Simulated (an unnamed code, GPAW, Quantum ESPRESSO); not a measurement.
# Bands by layer and vacuum level of bilayer T-MgBr2, part 2 of 7

Aim: the bands that angle-resolved photoemission would see on bilayer T-MgBr2, and the vacuum level.

unnamed code, Quantum ESPRESSO 7.5 and GPAW 26.7.0; DFT, PBEsol, plane-wave PAW, default files, scalar-relativistic (the session's first sound run).

So far, gap on the k-mesh (eV): step 3 (relaxing the atoms) 4.64.

## Step 4: Bands by layer (continued)

A(k,E), top over k along the path and E. Zero: valence-band maximum.

Ten even steps from '_' (0.02 eV⁻¹) to '@' (2.09 eV⁻¹), each cell a mean:
```
....::::--==++****==----::------==--::::::--------====::....
::::::::::----::::--::......::--------------------::....::::
::::::::::..::----::::--::::::::::------::..........----::::
________________..::::::::::::::::......::--------::..______
____________________..::::::..______________....____________
________________________..__________________________________
____________________________________________________________
____________________________________________________________
____________________________________________________________
____________________________________________________________
____________________________________________________________
____________________________________________________________
__________......::--==++**++==----::......__________________
--------====++**##%%@@@@@@@@@@%%##**********++++++====------
======++****++==++**==------==++**++++++++********++++======
----==========++==::..______....--==------------==++++==----
++++++======--::..______________..::--::::..........::==++++
**++======------::::::::::::::::::----====------------==++**
::::::::::............................::----------------::::
____________________________________________......__________
____________________________________________________________
____________________________________________________________
```
Columns: k along the path (Å⁻¹) from 0 to 2.60; rows upwards: E (eV) from -5.35 to 7.56.

A(k,E), middle over k along the path and E. Zero: valence-band maximum.

Ten even steps from '_' (0.02 eV⁻¹) to '@' (3.33 eV⁻¹), each cell a mean:
```
____......::::::::..____________....__............::::..____
__................::..______..::::::::::::::::::::::..______
....................::::::::::....::::::....................
__________________................____....::::..::..________
____________________..........______________________________
____________________________________________________________
____________________________________________________________
____________________________________________________________
____________________________________________________________
____________________________________________________________
____________________________________________________________
____________________________________________________________
__________......::--==++++++==--::::......__________________
----------==++**##%%@@@@@@@@@@%%**++++++++++++======--------
--------==++======++==--::--==++++++++======++++====--------
::----------------::..________..--::::::::--------====----::
======--------::..______________..::::::......__....::======
++++==--==--::::..................::::----::::::::::::--==++
::::::::::....__..................__....::--------------::::
____________________________________________......__________
____________________________________________________________
____________________________________________________________
```
Columns: k along the path (Å⁻¹) from 0 to 2.60; rows upwards: E (eV) from -5.35 to 7.56.

Peaks of A(k,E) at the labelled points: for each region the eleven nearest the zero at most, each over 6 % of that point's highest, and the highest may be left out; weight and spread sum the levels within three half widths or 0.3 eV, so near peaks share levels. Peaks of the spectral function, the first 40 of 63 rows:

```tsv
point	weight on	E (eV)	A (1/eV)	weight near the peak	rms spread of levels (eV)
K	total	-2.63	5.302	6	0.271
K	total	-2.41	5.147	6	0.311
K	total	-1.93	3.412	4	0.278
K	total	-0.89	4.072	4	0.206
K	total	-0.51	3.962	4	0.206
K	total	6.13	1.839	2	0.275
K	total	6.67	1.891	2	0.275
K	top	-2.39	1.654	1.84	0.314
K	top	-1.95	1.026	1.28	0.269
K	top	-0.89	1.313	1.22	0.205
K	top	-0.51	1.136	1.22	0.205
K	top	6.13	0.633	0.721	0.274
K	top	6.67	0.707	0.721	0.274
K	middle	-2.63	2.323	2.403	0.259
K	middle	-1.79	1.376	1.428	0.281
K	middle	-0.87	1.433	1.541	0.204
K	middle	-0.49	1.676	1.541	0.204
K	middle	6.13	0.564	0.551	0.272
K	middle	6.67	0.47	0.551	0.272
Γ	total	-3.27	1.873	2	0.261
Γ	total	-2.75	1.908	2	0.261
Γ	total	-0.33	8.66	10	0.271
Γ	total	-0.07	9.611	9	0.172
Γ	total	4.65	1.865	1	0
Γ	total	5.27	2.05	1	0
Γ	total	5.95	3.455	2	0.001
Γ	total	7.17	2.821	2	0.092
Γ	top	-3.25	0.572	0.681	0.258
Γ	top	-2.75	0.706	0.681	0.258
Γ	top	-0.87	0.883	1.323	0.237
Γ	top	-0.07	2.822	2.492	0.165
Γ	top	4.65	0.577	0.305	0
Γ	top	5.27	0.753	0.392	0
Γ	top	5.95	0.943	0.535	0.001
Γ	top	7.21	0.87	0.618	0.091
Γ	middle	-3.27	0.72	0.629	0.25
Γ	middle	-2.77	0.49	0.629	0.25
Γ	middle	-0.35	3.995	4.305	0.251
Γ	middle	-0.07	3.932	3.983	0.179
Γ	middle	4.65	0.687	0.384	0
```

The DOS has structure finer than the step of the table below, so its rows give means over 1 eV, whole bins alone (the curve runs from -15.6 to 8.42 eV). Peaks (eV: height): total -13.0: 17.8, -3.1: 7.39, -0.5: 16.0, 7.6: 7.75; Br 4p -2.8: 6.47, -0.5: 15.8; Br 4s -13.0: 17.5; Mg 3s -13.5: 0.659, -3.2: 1.19, 5.6: 1.46, 6.1: 2.69; Mg 3p* 6.7: 3.95, 7.6: 7.31.

* holds the states left over by the projection beside any projected weight of its own. DOS against E, zero at the valence-band maximum; means over each step; values in states/eV/cell:

```tsv
E (eV)	total	Br 4p	Br 4s	Mg 3s	Mg 3p*
-15	0	0	0	0	0
-14	0.777	0.00526	0.604	0.167	1.3e-5
-13	7.22	0.0406	6.93	0.244	1.7e-4
-12	4.7e-5	0	4.7e-5	0	0
-11	0	0	0	0	0
-10	0	0	0	0	0
-9	0	0	0	0	0
-8	0	0	0	0	0
-7	0	0	0	0	0
-6	0	0	0	0	0
-5	0	0	0	0	0
-4	0.181	0.143	0.00216	0.0350	0.00114
-3	5.86	4.95	0.164	0.674	0.0738
-2	4.10	3.94	0.0151	0.0433	0.103
-1	8.83	8.64	0.0178	0.0297	0.149
0	5.03	4.97	0.00516	0.00460	0.0474
1	0	0	0	0	0
2	0	0	0	0	0
3	0	0	0	0	0
4	0.00125	1.7e-4	2.7e-4	7.3e-4	8.4e-5
5	0.375	0.0635	0.0397	0.208	0.0644
6	3.62	0.643	0.158	1.74	1.08
7	4.07	0.148	0.0246	0.301	3.60
```

Sums over each group's atoms; a table of it gives point samples, which can step over narrow peaks. The DOS of the group by E, zero at the valence-band maximum; 7 of 8 lines; values in states/eV:

```tsv
E (eV)	other layers: Br 4p	layer 1: Br 4p	layer 3: Br 4p	other layers: Br 4s	layer 1: Br 4s	layer 3: Br 4s	layer 2: Mg 3s
-15	0	0	0	0	0	0	0
-14	1.6e-4	1.1e-4	5.2e-5	0.0345	0.0117	0.0227	0.0121
-13	0.0316	0.0143	0.0173	6.84	3.65	3.20	0.0906
-12	0	0	0	0	0	0	0
-11	0	0	0	0	0	0	0
-10	0	0	0	0	0	0	0
-9	0	0	0	0	0	0	0
-8	0	0	0	0	0	0	0
-7	0	0	0	0	0	0	0
-6	0	0	0	0	0	0	0
-5	0	0	0	0	0	0	0
-4	1.7e-5	7.8e-6	9.3e-6	0	0	0	4.2e-6
-3	2.94	1.39	1.55	0.126	0.0658	0.0606	0.475
-2	1.61	0.801	0.813	0.00656	0.00217	0.00440	0.0229
-1	3.83	2.18	1.65	0.00883	0.00419	0.00464	0.0138
0	1.59	0.743	0.850	0.00182	2.9e-4	0.00153	1.0e-3
1	0	0	0	0	0	0	0
2	0	0	0	0	0	0	0
3	0	0	0	0	0	0	0
4	0	0	0	0	0	0	0
5	0.0167	0.00988	0.00683	0.0195	0.00896	0.0106	0.0589
6	0.385	0.194	0.191	0.0978	0.0495	0.0483	1.04
7	0.0397	0.0207	0.0190	0.00916	0.00454	0.00462	0.0694
8	0.0626	0.0301	0.0325	0.00535	0.00282	0.00253	0.0561
```

This run's widths, added to any smearing of the DOS itself: Gaussian 0.6 eV, Lorentzian 0.2 eV plus 0.05 an eV of depth. The intensity by binding energy, zero at the valence-band maximum; values in % of the maximum within 13 eV:

```tsv
binding energy (eV)	21.2 eV	40.8 eV	60 eV	1486.7 eV	5414.7 eV
-1.0	2.87	2.87	2.22	2.98	1.94
-0.5	9.24	9.09	6.70	9.39	5.94
0.0	48.1	47.1	34.0	48.5	30.3
0.5	98.6	98.1	70.8	98.7	61.6
1.0	84.6	86.2	62.7	84.3	52.7
1.5	63.3	63.8	47.0	63.5	39.8
2.0	43.7	43.9	33.1	44.3	28.1
2.5	44.3	44.7	36.2	46.3	30.1
3.0	45.4	46.5	41.7	49.3	32.9
3.5	22.8	23.3	21.9	25.1	16.8
4.0	6.21	6.37	6.03	6.92	4.71
4.5	2.36	2.45	2.42	2.75	1.99
5.0	1.36	1.44	1.56	1.71	1.33
5.5	0.922	1.00	1.22	1.28	1.07
6.0	0.675	0.764	1.08	1.06	0.968
6.5	0.520	0.619	1.02	0.955	0.942
7.0	0.414	0.528	1.03	0.915	0.971
7.5	0.339	0.472	1.10	0.926	1.05
8.0	0.283	0.442	1.22	0.985	1.18
8.5	0.240	0.434	1.42	1.10	1.38
9.0	0.206	0.450	1.71	1.29	1.68
9.5	0.179	0.494	2.14	1.58	2.12
10.0	0.158	0.582	2.83	2.04	2.80
10.5	0.140	0.744	3.97	2.83	3.95
11.0	0.124	1.06	6.06	4.27	6.03
11.5	-	1.74	10.5	7.36	10.5
12.0	-	3.59	22.6	15.6	22.4
12.5	-	9.08	58.1	40.1	57.6
13.0	-	15.9	101	70.8	102
13.5	-	12.4	77.3	54.5	78.1
14.0	-	5.66	34.6	24.5	35.0
14.5	-	2.44	14.8	10.5	14.9
15.0	-	1.29	7.71	5.45	7.76
15.5	-	0.803	4.73	3.35	4.76
```

Maxima picked by a test of local sharpness, so broad peaks and shoulders can be missing; peaks within 0.45 eV of a curve's cut are left out. Valence peaks, by row:

```tsv
photon energy (eV)	binding energy (eV)	height (% of the maximum within 13 eV)	main shell	its share (%)
21.2	2.801	48.09	Br 4p	99.6
21.2	0.5508	100	Br 4p	99.98
40.8	13.1	16.2	Br 4s	93.29
40.8	2.801	49.01	Br 4p	94.94
40.8	0.6008	100	Br 4p	99.61
60	13.1	103	Br 4s	97.59
60	2.901	42.73	Br 4p	75.98
60	0.6008	72.23	Br 4p	97.87
1487	13.1	72.05	Br 4s	98.89
1487	2.851	51.58	Br 4p	92.83
1487	0.5508	100	Br 4p	99.57
5415	13.1	103.4	Br 4s	99.5
5415	2.851	34.22	Br 4p	87.08
5415	0.5508	62.4	Br 4p	99.11
```

The planar mean, electrostatic potential oscillates, so the rows of the table below give means over windows of 1 Å about each position, cut where the curve ends. Its maxima inside the range that stand out by 2 % of the span (Å: eV): 8.5: -0.713, 9.9: -0.938, 12.2: 6.66, 14.5: -0.938, 15.9: -0.713. Its minima: 7.7: -7.32, 9.2: -5.40, 10.6: -7.32, 13.8: -7.32, 15.2: -5.40, 16.7: -7.32.

From the valence-band maximum. The planar mean, electrostatic potential by z; means over each step:

```tsv
z (Å)	planar mean, electrostatic potential (eV)
0	7.34
1	7.34
2	7.34
3	7.34
4	7.34
5	7.32
6	7.03
7	1.05
8	-4.98
9	-3.58
10	-3.21
11	-3.38
12	6.07
13	1.40
14	-5.22
15	-3.51
16	-3.03
17	-3.70
18	6.24
19	7.29
20	7.33
21	7.34
22	7.34
23	7.34
24	7.34
```

The intensity has structure finer than the step of the table below, so its rows give means over 1 eV, whole bins alone (the curve runs from -15.6 to 1.42 eV). Peaks (eV: height): Br K-beta valence -1.0: 100.0; Br K-beta valence, E along x -1.1: 99.4; Br K-beta valence, E along y -1.1: 99.4; Br K-beta valence, E along z -0.8: 102; Br L3-N1 -13.1: 99.9.

Shapes are the site's partial DOS without matrix elements, which overweights lines from ligand s bands. The intensity by emission energy less the core level's binding energy, zero at the valence-band maximum; means over each step; values in % of the unpolarised maximum:

```tsv
emission energy less the core level's binding energy (eV)	Br K-beta valence	Br K-beta valence, E along x	Br K-beta valence, E along y	Br K-beta valence, E along z	Br L3-N1	Mg L2,3
-15	1.38	1.36	1.36	1.44	20.5	2.45
-14	1.68	1.62	1.62	1.78	56.1	16.9
-13	1.98	1.92	1.92	2.11	91.7	20.9
-12	2.28	2.24	2.24	2.34	44.6	3.17
-11	2.69	2.68	2.68	2.70	16.6	0.977
-10	3.31	3.33	3.33	3.28	8.06	0.503
-9	4.25	4.29	4.29	4.17	4.71	0.334
-8	5.68	5.75	5.75	5.55	3.10	0.272
-7	8.02	8.15	8.15	7.78	2.23	0.275
-6	12.2	12.4	12.4	11.7	1.74	0.371
-5	20.6	21.1	21.1	19.6	1.55	0.783
-4	38.2	39.2	39.2	36.3	2.08	10.2
-3	64.3	65.7	65.7	61.4	3.55	67.6
-2	86.1	87.7	87.7	83.0	2.17	8.09
-1	98.2	97.4	97.4	99.7	1.31	4.01
0	76.6	73.7	73.7	82.4	0.835	0.868
```

Sums over each group's atoms; left-over states aren't shared out by site. Site centres, by row:

```tsv
group	element	shell	occupied states	centre of occupied part (eV)	centre up to the window's top (eV)
layer 1	Br	4s	1.934	-12.83	-12.27
layer 1	Br	4p	5.671	-1.419	-1.089
layer 2	Mg	3s	0.599	-6.552	1.895
layer 3	Br	4s	1.934	-12.85	-12.3
layer 3	Br	4p	5.669	-1.483	-1.158
other layers	Br	4s	3.868	-12.84	-12.29
other layers	Br	4p	11.34	-1.451	-1.123
other layers	Mg	3s	0.599	-6.552	1.895
```

The broadened DOS, unweighted empty DOS by E, zero at the valence-band maximum; read off at these points:

E (eV), broadened DOS, unweighted empty DOS (states/eV/cell) and a bar:
```
     3.50       0.00 
     4.00       0.00 
     4.50       0.05 
     5.00       0.32 ##
     5.50       1.74 #########
     6.00       3.75 ###################
     6.50       4.02 #####################
     7.00       4.00 ####################
     7.50       5.56 ############################
     7.67       5.87 ##############################
```

Recipe: projected DOS times atomic cross section and asymmetry factor (linear light, 30° from the polarisation), occupied states only, Fermi edge at 77 K, a Lorentzian width of 0.2 eV growing by 0.05 eV per eV of binding energy, and a resolution of 0.6 eV. Each atom is damped by exp[−depth/(λ cos θ)], θ = 60° from the normal, λ from the universal curve. Curves are cut 10 eV under the photon energy, above any shell that the free atom's threshold puts out of reach, or at the lower edge of the window: 11.2 eV at 21.2 eV, 15.6 eV at 40.8 eV, 15.6 eV at 60 eV, 15.6 eV at 1486.7 eV and 15.6 eV at 5414.7 eV. A star in tables and legends marks shells that hold the states left over by the projection (1.2 % of the filled ones), a stand-in for orbitals that the files don't project on. Matrix elements of the solid and inelastic losses aren't modelled, nor non-dipole terms, which matter above 3 keV.

How the area divides among the shells (%):

```tsv
shell	21.2 eV	40.8 eV	60 eV	1486.7 eV	5414.7 eV
Br 4s	0.0	10.2	49.9	35.1	55.6
Br 4p	99.9	87.7	45.6	64.2	43.8
Mg 3s	0.1	1.8	3.9	0.8	0.6
```

Regions along c: top from 14.5 to 20.7 Å, middle from 9.9 to 14.4 Å.

States with weight above 0.08 nearest the zero at K of the zone, within the window kept, -3.5 to 7.6 eV (levels that the program groups as degenerate share a row):

```tsv
E (eV)	weight, total	weight, top	weight, middle
-3.10	1.00	0.26	0.48
-2.94	1.00	0.33	0.34
-2.65	2.00	0.48	1.02
-2.37	2.00	0.72	0.56
-1.94	1.00	0.31	0.38
-1.72	1.00	0.25	0.49
-0.90	2.00	0.67	0.66
-0.48	2.00	0.55	0.89
6.12	1.00	0.34	0.31
6.67	1.00	0.38	0.24
```

States with weight above 0.08 nearest the zero at Γ of the zone, within the window kept, -3.5 to 7.6 eV (levels that the program groups as degenerate share a row):

```tsv
E (eV)	weight, total	weight, top	weight, middle
-3.27	1.00	0.29	0.40
-2.75	1.00	0.39	0.23
-0.91	1.00	0.34	0.32
-0.42	2.00	0.41	1.18
-0.34	2.00	0.58	0.83
-0.09	1.00	0.28	0.42
-0.06	2.00	0.70	0.60
0.00	2.00	0.53	0.94
4.64	1.00	0.30	0.38
5.27	1.00	0.39	0.21
```

States with weight above 0.08 nearest the zero at M of the zone, within the window kept, -3.5 to 7.6 eV (levels that the program groups as degenerate share a row):

```tsv
E (eV)	weight, total	weight, top	weight, middle
-3.03	1.00	0.35	0.29
-2.77	1.00	0.30	0.40
-1.53	1.00	0.29	0.42
-1.25	1.00	0.23	0.54
-1.11	1.00	0.32	0.36
-1.09	1.00	0.37	0.25
-0.65	1.00	0.26	0.48
-0.59	1.00	0.33	0.33
-0.54	1.00	0.33	0.34
-0.39	1.00	0.24	0.51
```

The largest force component on a free atom is 0.046 eV/Å, a little over the usual target of 0.03 eV/Å.

The run (unnamed code, SCF, states at listed k-points, fields at the nuclei and DOS, PBEsol, MgBr2, 6 atoms, k-mesh 12×12×1, cutoff 420 eV) took 4.8 s on 8 threads of AMD EPYC 7B13 (Zen 3), shared host.

[end of part 2 of 7]

[Logs are printed without paths, hosts, clocks, repeated set-up lines and the standing remarks that a program may print on its own settings, such as how far it seeks lower states.]

[Hosts, paths, dates, database ids (printed as entryN), source tags and the programs' standing remarks are cut or masked in the printed files.]

[Maps of the electrostatic potential energy from the unnamed code leave out the sawtooth potential of an applied field or a dipole correction, so their vacuum need not be flat; work functions include it.]
